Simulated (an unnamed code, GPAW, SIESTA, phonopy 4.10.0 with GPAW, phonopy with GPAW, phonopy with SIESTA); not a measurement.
# BN (P6_3/mmc): zone-centre modes from displaced atoms

Aim: the zone-centre modes of BN (P6_3/mmc) from the forces on displaced atoms, in more than one program.

Program: GPAW 26.7.0. Level of theory: DFT LDA, scalar-relativistic, plane waves, GPAW PAW setups (first level). Results are calculated unless marked as measured.

The database entry behind the starting cell differs from later determinations by our own check (about 0.3 % short, minor phase), so it need not match the best structure at ambient conditions.

### 1. The starting structure

Symmetry: P6_3/mmc, No. 194, hexagonal system. Conventional cell: a = 2.498 Å, b = 2.498 Å, c = 6.636 Å, α = 90.00°, β = 90.00°, γ = 120.00°. Nearest to B lie 3 N at 1.44 Å. Nearest to N lie 3 B at 1.44 Å. Farther neighbours and most contacts between anions are not listed.

As a file:

```
B N
1.0
     2.49824    0.00000    0.00000
    -1.24912    2.16354    0.00000
     0.00000    0.00000    6.63570
B N
2 2
Direct
  0.33333 0.66667 0.25000
  0.66667 0.33333 0.75000
  0.33333 0.66667 0.75000
  0.66667 0.33333 0.25000
```

### 2. A first look

A cheap run with smearing and empty bands tells whether the crystal has a gap, which sets the smearing width and the k meshes later on.

This step: DFT LDA, scalar-relativistic, plane waves, PAW (unnamed code).

Input file input.yaml:

```yaml
crystal:
  lattice:
    - [2.49824, 0.0, 0.0]
    - [-1.24912, 2.1635393048, 0.0]
    - [0.0, 0.0, 6.6357]
  atoms:
    - { symbol: B, position: [0.3333333333, 0.6666666667, 0.25] }
    - { symbol: B, position: [0.6666666667, 0.3333333333, 0.75] }
    - { symbol: "N", position: [0.3333333333, 0.6666666667, 0.75] }
    - { symbol: "N", position: [0.6666666667, 0.3333333333, 0.25] }
kpoints:
  mp_grid: { grid: [9, 9, 4] }
hamiltonian:
  xc: lda
scf:
  occupations: { method: gaussian, width: 0.1 }
output:
  forces: true
  stress: true
  eigenvalues: true
```

Launch:

```
dft run input.yaml --threads 4 --pin off --max-ram 9216MiB --backend cpu --events-out ev --progress --plain --runs-dir out
```

Numbers of over 12 decimals in the logs are rounded to 6 here.

What it wrote:

```text
Engine: dft, x86_64-unknown-linux-gnu
Pseudopotentials: kind: paw
Pseudopotential: B, paw, valence charge 3, recommended cutoff 420 eV (normal), B.paw
Pseudopotential: N, paw, valence charge 5, recommended cutoff 420 eV (normal), N.paw
Functional definition: SPW92
  exchange = slater_x
  correlation = pw_c
Crystal: 4 atoms, lattice volume = 35.866 Å³
Basis set: ecut = 420 eV, 689 PW (Γ)
Bands: 12, of which v1, the nominal top of the filled ones, is band 8 counted from 1 (7 counted from 0)
Symmetry: 24 space group operations
Space group: P63/mmc (ITA 194), of the structure as read, at distance tolerance 3.3e-5 Å
k-points: 36 of 324
Non-local potential: B, projectors of the file, l = 0: 2, l = 1: 2, l = 2: 1
Non-local potential: N, projectors of the file, l = 0: 2, l = 1: 2, l = 2: 1
PAW form: soft (Blöchl's): semilocal exchange-correlation on the pseudo side does not see the compensation charge
[...]
E_smearing   = -0.000000  (= −TS)
  E_closure    = 0.000000  (closes the sum)
  Σ components = -1052.688591   (vs F -1052.688591, Δ=0.00e0)
--- Forces (eV/Å), atoms counted from 1 ---
  atom   1  B      0.00000000    -0.00000000    -0.00000000
  atom   2  B     -0.00000000     0.00000000     0.00000000
  atom   3  N     -0.00000000    -0.00000000    -0.00000000
  atom   4  N     -0.00000000     0.00000000     0.00000000
  max |Σ_I F_I| component: 5.55e-17 eV/Å
--- Stress (GPa, compression-positive) ---
       -4.128569       0.000000       0.000000
       -0.000000      -4.128569      -0.000000
        0.000000      -0.000000      -0.548076
  P = ⅓ Tr σ = -2.9351 GPa (-29.351 kbar)
--- Band table (eV; the first three rows and the last of 36) ---
  k-point 0: bands = [... 4 lower, 3.1789, 3.1789, 3.2167, 3.2167, 9.4564, 14.5644, 16.0223, 16.0223]
  k-point 1: bands = [... 4 lower, 3.1846, 3.1846, 3.2107, 3.2107, 10.1763, 13.6949, 16.0408, 16.0408]
  k-point 2: bands = [... 4 lower, 3.1972, 3.1972, 3.1972, 3.1972, 11.8786, 11.8786, 16.0848, 16.0848]
  k-point 35: bands = [... 4 lower, -2.5520, -2.5520, 4.5055, 4.5055, 9.0286, 9.0286, 16.1436, 16.1436]
[key lines of the parts left out:]
SCF converged after 6 iterations
Free energy (F): -1052.688591 eV
Fermi energy:    6.620302 eV
```

It took 1.5 s on 4 threads of Intel Xeon Platinum 8488C (Sapphire Rapids), shared host; peak memory 0.34 GiB; 2.1 s of CPU time.

Numbers from this step:

- pressure: -2.935 GPa
- gap on the k-mesh: 4.231 eV
- volume per atom: 8.967 Å³

A gap of 4.2 eV opens on this mesh, so the crystal is taken as an insulator; the start stands at -2.9 GPa.

### 3. Relaxing the cell, GPAW LDA

A level has its own equilibrium cell, which is sought here; levels that aren't relaxed below take the first one's cell. Plane waves don't move with the atoms and converge with the cutoff; the PAW setups add fixed atomic parts.

This step: DFT LDA, scalar-relativistic, plane waves, GPAW PAW setups (GPAW 26.7.0).

Input file relax.py:

```python
import os
import numpy as np
from ase.io import read, write
from gpaw import GPAW, PW, FermiDirac
from ase.constraints import FixSymmetry
from ase.optimize import BFGS
from ase.filters import FrechetCellFilter

def calculator(label):
    return GPAW(mode=PW(850), xc='LDA', kpts={'size': (9, 9, 4), 'gamma': True}, occupations=FermiDirac(0.01),
                convergence={'forces': 1e-4, 'density': 1e-7}, maxiter=200, txt=label + '.txt')

atoms = read('POSCAR')
atoms.set_constraint(FixSymmetry(atoms, symprec=1e-3))
atoms.calc = calculator('relax')
opt = BFGS(FrechetCellFilter(atoms), trajectory='relax.traj')
if not opt.run(fmax=0.002, steps=80):
    raise RuntimeError('relaxation not converged')
print('cell', atoms.cell.cellpar().round(4), 'volume per atom', round(atoms.get_volume() / len(atoms), 4))
```

Input file POSCAR:

```
B  N 
 1.0000000000000000
     2.4982400000000000    0.0000000000000000    0.0000000000000000
    -1.2491200000000000    2.1635393048000000    0.0000000000000000
     0.0000000000000000    0.0000000000000000    6.6356999999999999
 B   N  
   2   2
Direct
  0.3333333332999999  0.6666666666999999  0.2500000000000000
  0.6666666667000001  0.3333333333000000  0.7500000000000000
  0.3333333332999999  0.6666666666999999  0.7500000000000000
  0.6666666667000001  0.3333333333000000  0.2500000000000000
```

Launch:

```
mpirun -n 4 gpaw python relax.py
```

What it wrote:

```text
[clock times left out]
Step          Energy          fmax
BFGS:    0      -38.742682        0.241696
BFGS:    1      -38.743935        0.188897
BFGS:    2      -38.745442        0.059049
BFGS:    3      -38.745460        0.058796
BFGS:    4      -38.743578        0.021968
BFGS:    5      -38.745812        0.004172
BFGS:    6      -38.745580        0.000151
cell [  2.4887   2.4887   6.3751  90.      90.     120.    ] volume per atom 8.5485
cell [  2.4887   2.4887   6.3751  90.      90.     120.    ] volume per atom 8.5485
cell [  2.4887   2.4887   6.3751  90.      90.     120.    ] volume per atom 8.5485
cell [  2.4887   2.4887   6.3751  90.      90.     120.    ] volume per atom 8.5485
```

Relaxation path:

```
step  energy less that of the first step (eV)  largest force (eV/Å)  volume (Å³)
   1                                   0.0000                0.0004        35.87
   2                                  -0.0013                0.0004        35.80
   3                                  -0.0028                0.0004        35.53
   4                                  -0.0028                0.0004        35.52
   5                                  -0.0009                0.0000        33.81
   6                                  -0.0031                0.0001        34.27
   7                                  -0.0029                0.0001        34.19
```

```
conventional cell, symmetrised  before  after  change
                         a (Å)   2.498  2.489  -0.4 %
                         b (Å)   2.498  2.489  -0.4 %
                         c (Å)   6.636  6.375  -3.9 %
              volume (Å³/atom)    8.97   8.55  -4.7 %
```

Final coordinates:

```xyz
4
Lattice="2.4887 0.0000 0.0000 -1.2443 2.1552 0.0000 0.0000 0.0000 6.3751" Properties=species:S:1:pos:R:3 pbc="T T T"
B     0.0000    1.4368    1.5938
B     1.2443    0.7184    4.7814
N     0.0000    1.4368    4.7814
N     1.2443    0.7184    1.5938
```

Worked out from the results:

```
volume per atom : 8.549 Å³
```

The cutoff is raised for this step, since the stress converges more slowly than the forces and a low one would shrink the cell.

### 4. Forces on displaced atoms, GPAW LDA (own cell)

At the zone centre all cells move alike, so single atoms of the unit cell are moved, by 0.02 Å along the few directions that symmetry leaves unlike.

Input file forces.py:

```python
import os
import numpy as np
from ase.io import read, write
from gpaw import GPAW, PW, FermiDirac
from glob import glob
from ase.parallel import parprint, world

def calculator(label):
    return GPAW(mode=PW(600), xc='LDA', kpts={'size': (9, 9, 4), 'gamma': True}, occupations=FermiDirac(0.01),
                convergence={'forces': 1e-4, 'density': 1e-7}, maxiter=200, txt=label + '.txt')

forces = []
for name in sorted(glob('POSCAR-*')):
    atoms = read(name, format='vasp')
    atoms.calc = calculator(name.replace('POSCAR', 'disp'))
    forces.append(atoms.get_forces())
    parprint(name, 'energy', round(atoms.get_potential_energy(), 6), 'eV  largest force', round(float(abs(forces[-1]).max()), 5), 'eV/A', flush=True)
if world.rank == 0:
    np.save('forces.npy', np.array(forces))
```

Input file POSCAR:

```
B  N 
 1.0000000000000000
     2.4886608648941912    0.0000000000000000    0.0000000000000000
    -1.2443304074470953    2.1552435448362788    0.0000000000000000
     0.0000000000000000    0.0000000000000000    6.3751365999999994
 B   N  
   2   2
Direct
  0.3333333333333333  0.6666666666666666  0.2500000000000000
  0.6666666666666666  0.3333333333333333  0.7500000000000000
  0.3333333333333333  0.6666666666666666  0.7500000000000000
  0.6666666666666666  0.3333333333333333  0.2500000000000000
```

Input file displace.py:

```python
import phonopy
from phonopy.interface.calculator import read_crystal_structure, write_supercells_with_displacements

cell, info = read_crystal_structure('POSCAR', interface_mode='vasp')
ph = phonopy.Phonopy(cell, supercell_matrix=[1, 1, 1], primitive_matrix='P')
ph.generate_displacements(distance=0.02)
write_supercells_with_displacements('vasp', ph.supercell, ph.supercells_with_displacements)
ph.save('phonopy_disp.yaml')
print(len(ph.supercells_with_displacements), 'displaced supercells of', len(ph.supercell), 'atoms')
```

Launch:

```
python displace.py
mpirun -n 4 gpaw python forces.py
```

What it wrote:

```text
POSCAR-001 energy -38.33986 eV  largest force 0.31529 eV/A
POSCAR-002 energy -38.339837 eV  largest force 0.31589 eV/A
```

Hardware: 4 MPI ranks.

Worked out from the results:

- net force left over, by displaced cell: 1.00e-5, 1.90e-4 eV/Å

The largest force component is 0.32 eV/Å. The forces are taken at 600 eV, well under the cutoff of the relaxation, so they carry a larger basis error.

### 5. Force constants by phonopy, GPAW LDA (own cell)

Forces over shifts give the constants, symmetry fills in the rest, and the drift of the forces is removed so that the acoustic modes vanish at Γ.

Input file phonons.py:

```python
import numpy as np
import phonopy

ph = phonopy.load('phonopy_disp.yaml', produce_fc=False, is_nac=False)
f = np.load('forces.npy')
ph.forces = f - f.mean(axis=1, keepdims=True)
ph.produce_force_constants()
ph.symmetrize_force_constants()
ph.run_qpoints([[0, 0, 0]])
print('THz', np.round(ph.qpoints.frequencies[0], 3))
ph.set_irreps([0, 0, 0], degeneracy_tolerance=0.05)
ph.show_irreps()
```

Launch:

```
python phonons.py
```

What it wrote:

```text
THz [-0.    -0.     0.     1.529  1.529  3.514 22.262 24.161 41.673 41.673
 41.675 41.675]

-------------------------------
  Irreducible representations
-------------------------------
q-point: [0. 0. 0.]
Point group: 6/mmm
Point group at q-point: 6/mmm

Original rotation matrices:

     1         2         3         4         5         6
 --------  --------  --------  --------  --------  --------
  1  0  0  -1  0  0   1 -1  0  -1  1  0   0 -1  0   0  1  0
  0  1  0   0 -1  0   1  0  0  -1  0  0   1 -1  0  -1  1  0
  0  0  1   0  0 -1   0  0  1   0  0 -1   0  0  1   0  0 -1

     7         8         9        10        11        12
 --------  --------  --------  --------  --------  --------
 -1  0  0   1  0  0  -1  1  0   1 -1  0   0  1  0   0 -1  0
  0 -1  0   0  1  0  -1  0  0   1  0  0  -1  1  0   1 -1  0
  0  0  1   0  0 -1   0  0  1   0  0 -1   0  0  1   0  0 -1

    13        14        15        16        17        18
 --------  --------  --------  --------  --------  --------
  0 -1  0   0  1  0  -1  0  0   1  0  0  -1  1  0   1 -1  0
 -1  0  0   1  0  0  -1  1  0   1 -1  0   0  1  0   0 -1  0
  0  0 -1   0  0  1   0  0 -1   0  0  1   0  0 -1   0  0  1

    19        20        21        22        23        24
 --------  --------  --------  --------  --------  --------
  0  1  0   0 -1  0   1  0  0  -1  0  0   1 -1  0  -1  1  0
  1  0  0  -1  0  0   1 -1  0  -1  1  0   0 -1  0   0  1  0
  0  0 -1   0  0  1   0  0 -1   0  0  1   0  0 -1   0  0  1

Transformation matrix:

 1.000  0.000  0.000
 0.000  1.000  0.000
 0.000  0.000  1.000

Rotation matrices after transformation matrix:

     E         i        C6        S3        C3        S6
 --------  --------  --------  --------  --------  --------
  1  0  0  -1  0  0   1 -1  0  -1  1  0   0 -1  0   0  1  0
  0  1  0   0 -1  0   1  0  0  -1  0  0   1 -1  0  -1  1  0
  0  0  1   0  0 -1   0  0  1   0  0 -1   0  0  1   0  0 -1

    C2        sgh       C3        S6        C6        S3
 --------  --------  --------  --------  --------  --------
 -1  0  0   1  0  0  -1  1  0   1 -1  0   0  1  0   0 -1  0
  0 -1  0   0  1  0  -1  0  0   1  0  0  -1  1  0   1 -1  0
  0  0  1   0  0 -1   0  0  1   0  0 -1   0  0  1   0  0 -1

   C2''       sgv       C2'       sgd      C2''       sgv
 --------  --------  --------  --------  --------  --------
  0 -1  0   0  1  0  -1  0  0   1  0  0  -1  1  0   1 -1  0
 -1  0  0   1  0  0  -1  1  0   1 -1  0   0  1  0   0 -1  0
  0  0 -1   0  0  1   0  0 -1   0  0  1   0  0 -1   0  0  1

    C2'       sgd      C2''       sgv       C2'       sgd
 --------  --------  --------  --------  --------  --------
  0  1  0   0 -1  0   1  0  0  -1  0  0   1 -1  0  -1  1  0
  1  0  0  -1  0  0   1 -1  0  -1  1  0   0 -1  0   0  1  0
  0  0 -1   0  0  1   0  0 -1   0  0  1   0  0 -1   0  0  1

Character table:

  1 (  -0.000): Not found. Try adjusting tolerance value in IRREPS.
    ( 3,   0.0) ( 3, 180.0) ( 2,   0.0) ( 2, 180.0) ( 0,   0.0) ( 0,   0.0)
    ( 1, 180.0) ( 1,   0.0) ( 0,   0.0) ( 0,   0.0) ( 2,   0.0) ( 2, 180.0)
    ( 1, 180.0) ( 1,   0.0) ( 1, 180.0) ( 1,   0.0) ( 1, 180.0) ( 1,   0.0)
    ( 1, 180.0) ( 1,   0.0) ( 1, 180.0) ( 1,   0.0) ( 1, 180.0) ( 1,   0.0)

  4 (   1.529): E2g
    ( 2,   0.0) ( 2,   0.0) ( 1, 180.0) ( 1, 180.0) ( 1, 180.0) ( 1, 180.0)
    ( 2,   0.0) ( 2,   0.0) ( 1, 180.0) ( 1, 180.0) ( 1, 180.0) ( 1, 180.0)
    ( 0,   0.0) ( 0,   0.0) ( 0,   0.0) ( 0,   0.0) ( 0,   0.0) ( 0,   0.0)
    ( 0,   0.0) ( 0,   0.0) ( 0,   0.0) ( 0,   0.0) ( 0,   0.0) ( 0,   0.0)

  6 (   3.514): B1g
    ( 1,   0.0) ( 1,   0.0) ( 1, 180.0) ( 1, 180.0) ( 1,   0.0) ( 1,   0.0)
    ( 1, 180.0) ( 1, 180.0) ( 1,   0.0) ( 1,   0.0) ( 1, 180.0) ( 1, 180.0)
    ( 1, 180.0) ( 1, 180.0) ( 1,   0.0) ( 1,   0.0) ( 1, 180.0) ( 1, 180.0)
    ( 1,   0.0) ( 1,   0.0) ( 1, 180.0) ( 1, 180.0) ( 1,   0.0) ( 1,   0.0)

  7 (  22.262): A2u
    ( 1,   0.0) ( 1, 180.0) ( 1,   0.0) ( 1, 180.0) ( 1,   0.0) ( 1, 180.0)
    ( 1,   0.0) ( 1, 180.0) ( 1,   0.0) ( 1, 180.0) ( 1,   0.0) ( 1, 180.0)
    ( 1, 180.0) ( 1,   0.0) ( 1, 180.0) ( 1,   0.0) ( 1, 180.0) ( 1,   0.0)
    ( 1, 180.0) ( 1,   0.0) ( 1, 180.0) ( 1,   0.0) ( 1, 180.0) ( 1,   0.0)

  8 (  24.161): B1g
    ( 1,   0.0) ( 1,   0.0) ( 1, 180.0) ( 1, 180.0) ( 1,   0.0) ( 1,   0.0)
    ( 1, 180.0) ( 1, 180.0) ( 1,   0.0) ( 1,   0.0) ( 1, 180.0) ( 1, 180.0)
    ( 1, 180.0) ( 1, 180.0) ( 1,   0.0) ( 1,   0.0) ( 1, 180.0) ( 1, 180.0)
    ( 1,   0.0) ( 1,   0.0) ( 1, 180.0) ( 1, 180.0) ( 1,   0.0) ( 1,   0.0)

  9 (  41.673): Not found. Try adjusting tolerance value in IRREPS.
    ( 4,   0.0) ( 0,   0.0) ( 0,   0.0) ( 2, 180.0) ( 2, 180.0) ( 0,   0.0)
    ( 0,   0.0) ( 4,   0.0) ( 2, 180.0) ( 0,   0.0) ( 0,   0.0) ( 2, 180.0)
    ( 0,   0.0) ( 0,   0.0) ( 0,   0.0) ( 0,   0.0) ( 0,   0.0) ( 0,   0.0)
    ( 0,   0.0) ( 0,   0.0) ( 0,   0.0) ( 0,   0.0) ( 0,   0.0) ( 0,   0.0)
```

Worked out from the results:

```
highest optical zone-centre mode (no LO-TO term) : 1390 cm⁻¹
lowest optical zone-centre mode                  : 50.99 cm⁻¹
```

No LO-TO term; unit eigenvectors of the mass-weighted matrix. The modes at Γ (shares of kinetic energy by element, %):

```
mode  frequency (cm⁻¹)  B %  N %
   1               0.0   44   56
   2               0.0   44   56
   3               0.0   44   56
   4              51.0   44   56
   5              51.0   44   56
   6             117.2   44   56
   7             742.6   56   44
   8             805.9   56   44
   9            1390.1   56   44
  10            1390.1   56   44
  11            1390.1   56   44
  12            1390.1   56   44
```

Displacements in mode 4 (51.0 cm⁻¹), the largest set to 1:
```
B1  -0.52 -1.00  0.00
B2   0.52  1.00  0.00
N3   0.52  1.00  0.00
N4  -0.52 -1.00  0.00
```

Displacements in mode 10 (1390.1 cm⁻¹), the largest set to 1:
```
B1   1.00  0.00  0.00
B2   1.00  0.00  0.00
N3  -0.77  0.00  0.00
N4  -0.77  0.00  0.00
```

The lowest optical mode at Γ lies at 51 cm⁻¹.

### 6. Relaxing the cell, SIESTA LDA DZP

A level has its own equilibrium cell, which is sought here; levels that aren't relaxed below take the first one's cell. Strictly confined atomic orbitals (DZP) keep the basis small; forces then carry an error of the basis and a ripple from the real-space grid.

This step: DFT LDA, numerical atomic orbitals (DZP), PseudoDojo norm-conserving pseudopotentials converted to PSML (SIESTA 5.4.2).

Input file relax.py:

```python
import os
import numpy as np
from ase.io import read, write
from ase.units import Rydberg
from ase.calculators.siesta import Siesta
from ase.calculators.siesta.parameters import Species
from ase.constraints import FixSymmetry
from ase.optimize import BFGS
from ase.filters import FrechetCellFilter

def calculator(label):
    return Siesta(label='siesta', directory=label, command='mpirun -n 4 siesta < PREFIX.fdf > PREFIX.out', xc='PW92', basis_set='DZP',
                  energy_shift=0.005 * Rydberg, mesh_cutoff=800 * Rydberg, spin='non-polarized', pseudo_path=os.path.abspath('pseudo'), symlink_pseudos=True,
                  species=[Species(symbol=e, basis_set='DZP', pseudopotential=e + '.psml') for e in ['B', 'N']],
                  fdf_arguments={'kgrid.MonkhorstPack': ['9 0 0 0.0', '0 9 0 0.0', '0 0 4 0.0'], 'SCF.DM.Tolerance': 1e-6, 'MaxSCFIterations': 200, 'SCF.MustConverge': True,
                                 'ElectronicTemperature': '0.01 eV', 'SCF.Mixer.Weight': 0.2, 'SCF.Mixer.History': 8, 'Diag.ParallelOverK': True,
                                 'Grid.CellSampling': ['0.5 0.5 0.0', '0.5 0.0 0.5', '0.0 0.5 0.5']})

atoms = read('POSCAR')
atoms.set_constraint(FixSymmetry(atoms, symprec=1e-3))
atoms.calc = calculator('relax')
opt = BFGS(FrechetCellFilter(atoms), trajectory='relax.traj')
if not opt.run(fmax=0.002, steps=80):
    raise RuntimeError('relaxation not converged')
print('cell', atoms.cell.cellpar().round(4), 'volume per atom', round(atoms.get_volume() / len(atoms), 4))
```

POSCAR is that of step 4.

Launch:

```
python relax.py
```

What it wrote:

```text
[clock times left out]
Step          Energy          fmax
BFGS:    0     -729.671613        0.339293
BFGS:    1     -729.674528        0.261724
BFGS:    2     -729.678841        0.019761
BFGS:    3     -729.678847        0.019582
BFGS:    4     -729.678911        0.018017
BFGS:    5     -729.679011        0.030782
BFGS:    6     -729.679160        0.036964
BFGS:    7     -729.679261        0.023465
BFGS:    8     -729.679303        0.003698
BFGS:    9     -729.679304        0.000597
cell [  2.5021   2.5021   6.3003  90.      90.     120.    ] volume per atom 8.5394
```

Hardware: 4 MPI ranks.

Relaxation path:

| step | energy less that of the first step (eV) | volume (Å³) |
| --- | --- | --- |
| 1 | 0.0000 | 34.19 |
| 2 | -0.0029 | 34.27 |
| 3 | -0.0072 | 34.55 |
| 4 | -0.0072 | 34.55 |
| 5 | -0.0073 | 34.53 |
| 6 | -0.0074 | 34.47 |
| 7 | -0.0075 | 34.34 |
| 8 | -0.0076 | 34.23 |
| 9 | -0.0077 | 34.15 |
| 10 | -0.0077 | 34.16 |

```
conventional cell, symmetrised  before  after  change
                         a (Å)   2.489  2.502  +0.5 %
                         b (Å)   2.489  2.502  +0.5 %
                         c (Å)   6.375  6.300  -1.2 %
              volume (Å³/atom)    8.55   8.54  -0.1 %
```

The relaxed structure:

```cif
data_structure
_symmetry_space_group_name_H-M 'P 1'
_symmetry_Int_Tables_number 1
_cell_length_a 2.5021
_cell_length_b 2.5021
_cell_length_c 6.3003
_cell_angle_alpha 90.000
_cell_angle_beta 90.000
_cell_angle_gamma 120.000
_cell_volume 34.16
loop_
_atom_site_label
_atom_site_type_symbol
_atom_site_fract_x
_atom_site_fract_y
_atom_site_fract_z
_atom_site_occupancy
B1 B 0.33333 0.66667 0.25000 1
B2 B 0.66667 0.33333 0.75000 1
N3 N 0.33333 0.66667 0.75000 1
N4 N 0.66667 0.33333 0.25000 1
```

Worked out from the results:

```
volume per atom : 8.539 Å³
```

Its volume is 0.1 % below that of the first level.

(Continued in part 2 of 2.)

[Host names and launcher messages were left out of these logs when they were recorded.]

[Logs are printed without paths, hosts, clocks, repeated set-up lines and the standing remarks that a program may print on its own settings, such as how far it seeks lower states.]

[Hosts, paths, dates, database ids (printed as entryN), source tags and the programs' standing remarks are cut or masked in the printed files.]
